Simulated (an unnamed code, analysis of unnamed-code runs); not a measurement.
# CsBr (Pm-3m), nudged elastic band: F_i hop between interstitial places (q = 0), part 2 of 4

Wanted: path and barrier of a jump of F in CsBr (Pm-3m) at charge 0. The case: F_i hop between interstitial places, in a cell of 32 host atoms with 1 F put in.

unnamed code; plane-wave PAW DFT, PBE; nudged elastic band between two relaxed defect structures.

So far: The structure; Relaxation of the start point, charge 0.

### Step 3. Relaxation of the end point, charge 0

Level of this step: plane-wave PAW DFT, PBE; relaxation of all atoms of a defect supercell (unnamed code).

The end point is relaxed in the same cell and settings, so that the two energies compare.

q0_M1.end/input.yaml

```yaml
crystal:
  lattice:
    - [0.0, 8.77293636, 8.77293636]
    - [8.77293636, 0.0, 8.77293636]
    - [8.77293636, 8.77293636, 0.0]
  atoms:
    - { symbol: Cs, position: [0.0, 0.0, 0.0] }
    - { symbol: Cs, position: [0.25, 0.25, 0.25] }
[... 5 atom lines left out ...]
    - { symbol: Br, position: [0.375, 0.375, 0.875] }
[... 3 atom lines left out ...]
    - { symbol: Br, position: [0.375, 0.875, 0.375] }
    - { symbol: Cs, position: [0.0, 0.5, 0.5] }
    - { symbol: Cs, position: [0.25, 0.75, 0.75] }
[... 5 atom lines left out ...]
    - { symbol: Br, position: [0.875, 0.375, 0.375] }
[... 1 atom line left out ...]
    - { symbol: Cs, position: [0.75, 0.25, 0.75] }
    - { symbol: Br, position: [0.625, 0.125, 0.625] }
[... 1 atom line left out ...]
    - { symbol: Cs, position: [0.5, 0.5, 0.0] }
    - { symbol: Cs, position: [0.75, 0.75, 0.25] }
[... 2 atom lines left out ...]
    - { symbol: Cs, position: [0.5, 0.5, 0.5] }
[... 1 atom line left out ...]
    - { symbol: Br, position: [0.625, 0.625, 0.625] }
[... 1 atom line left out ...]
    - { symbol: F, position: [0.5625, 0.4375, 0.6875] }
basis:
  ecutwfc: 420
  xc_grid: 2
hamiltonian:
  xc: pbe
kpoints:
  mp_grid: { grid: [1, 1, 1] }
magnetization:
  spin_polarized: true
  initial_magnetization: 1
  spin_locking: { lock_magnetization: hard }
scf:
  occupations: { method: fixed }
  max_iter: 60
output:
  forces: true
relax:
  f_tol: 0.015
  max_steps: 70
  random_displacement: { amplitude: 0.03, seed: 7664 }
```

Started as:

```bash
> dft run input.yaml --threads 4 --pin off --max-ram 7536MiB --backend cpu --events-out ev --progress --plain --runs-dir out
```

Numbers of over 12 decimals in the logs are rounded to 6 here.

The log of the run:

```text
[...]
Crystal: 33 atoms, lattice volume = 1350.408 Å³
Basis set: ecut = 420 eV, 26469 PW (Γ), exchange–correlation on 180×180×180 points (8 copies of the dense FFT grid, shifted against one another)
Bands: 165, of which v1, the nominal top of the filled ones, is band 132 counted from 1 (131 counted from 0)
Symmetry: 1 space group operations
k-points: 1
[...]
Starting moments: Σ|m| = 1 μB on 33 of 33 sites
[...]
SCF iter   1: F=—  HF=-136173.526499 eV  |F-HF|=—  |Δ(HF+E_count)|=         —  Δρ=6.37e-2 (↑6.37e-2 ↓6.30e-2)  dr2=4.33e2  dr2_m=7.11e-3  M=1.000 μB ∫|m|=1.005 μB  β_m=0.30  ethr=3.10e-3  ⟨swp⟩=7.0  Hψ=1166  notcnv=0  defer=60
[...]
- { symbol: Br, position: [0.352268, 0.347851, 0.898114] }
    - { symbol: Cs, position: [-0.002343, 0.493838, 0.002416] }
    - { symbol: Cs, position: [0.255423, 0.741774, 0.249573] }
    - { symbol: Br, position: [0.127133, 0.621324, 0.123257] }
    - { symbol: Br, position: [0.378029, 0.870360, 0.375625] }
    - { symbol: Cs, position: [0.018902, 0.485866, 0.495806] }
    - { symbol: Cs, position: [0.262623, 0.734700, 0.749570] }
    - { symbol: Br, position: [0.127155, 0.621321, 0.624661] }
    - { symbol: Br, position: [0.378023, 0.870373, 0.872370] }
[...]
- { symbol: Cs, position: [0.500851, 0.496498, -0.012222] }
    - { symbol: Cs, position: [0.754567, 0.750171, 0.231499] }
    - { symbol: Br, position: [0.624242, 0.619842, 0.126143] }
    - { symbol: Br, position: [0.866899, 0.862502, 0.383494] }
    - { symbol: Cs, position: [0.500815, 0.496487, 0.511348] }
    - { symbol: Cs, position: [0.754589, 0.750226, 0.760076] }
    - { symbol: Br, position: [0.675289, 0.670921, 0.575096] }
    - { symbol: Br, position: [0.878149, 0.873741, 0.872248] }
    - { symbol: F, position: [0.530215, 0.525944, 0.720182] }
[key lines of the parts left out:]
SCF converged after 8 iterations
Magnetization: 1.0000 μB (132.0000 up, 131.0000 down)
Free energy (F): -136126.138342 eV
Fermi energy:    2.887469 (↑ 2.887469, ↓ 2.607321) eV
```

Elapsed: 3.5 min, on 4 threads of Arm Neoverse V1, shared host; peak memory 1.8 GiB; 14 min of CPU time.

Relaxation path:

```tsv
step	energy less that of the first step (eV)	largest force component (eV/Å)
1	0.0000	1.3284
2	-0.5393	0.4075
3	-0.7005	0.3862
4	-0.8266	0.3246
5	-0.9190	0.2424
6	-0.9738	0.0888
7	-0.9805	0.0356
8	-0.9827	0.0103
9	-0.9828	0.0063
10	-0.9828	0.0065
11	-0.9830	0.0079
12	-0.9852	0.0391
13	-0.9855	0.1210
14	-0.9953	0.0316
15	-0.9964	0.0206
16	-0.9952	0.0255
17	-0.9967	0.0046
```

Relaxation step 16 was tried and not accepted.

The atoms that moved most (Å, from the sites as typed, ahead of the random displacement, the mean shift of all atoms taken out):

```tsv
atom	dx	dy	dz	length
F33	1.064	0.000	0.493	1.173
Br31	-0.033	0.000	0.844	0.845
Br8	-0.034	0.000	-0.438	0.439
Br3	-0.033	0.000	-0.215	0.217
Cs13	-0.159	0.126	0.042	0.207
Cs26	-0.159	-0.126	0.042	0.207
Br28	-0.033	0.000	-0.181	0.184
Cs14	-0.136	0.104	-0.023	0.173
```

Neighbours of F33 at the end:

```tsv
atom	distance (Å)
Br31	2.545
Cs14	3.000
Cs25	3.000
Cs22	3.000
Cs29	3.001
Br8	3.124
Br16	4.672
Br24	4.673
Br12	4.673
Br20	4.674
```

Numbers from this step:

```
free energy                                                                                       : -136126.1383 eV
total moment                                                                                      : 1 μB
integral of the absolute spin density                                                             : 1.084 μB
spin contamination                                                                                : 0.001718
largest move from the ideal geometry of this structure, a common shift of the far atoms taken out : 1.209 Å
```

The relaxation gained 0.997 eV and ended with a largest force component of 0.0047 eV/Å. The end lies within 1 meV of the start.

(Part 2 of 4 ends here.)

[Logs are printed without paths, hosts, clocks, repeated set-up lines and the standing remarks that a program may print on its own settings, such as how far it seeks lower states.]

[Hosts, paths, dates, database ids (printed as entryN), source tags and the programs' standing remarks are cut or masked in the printed files.]
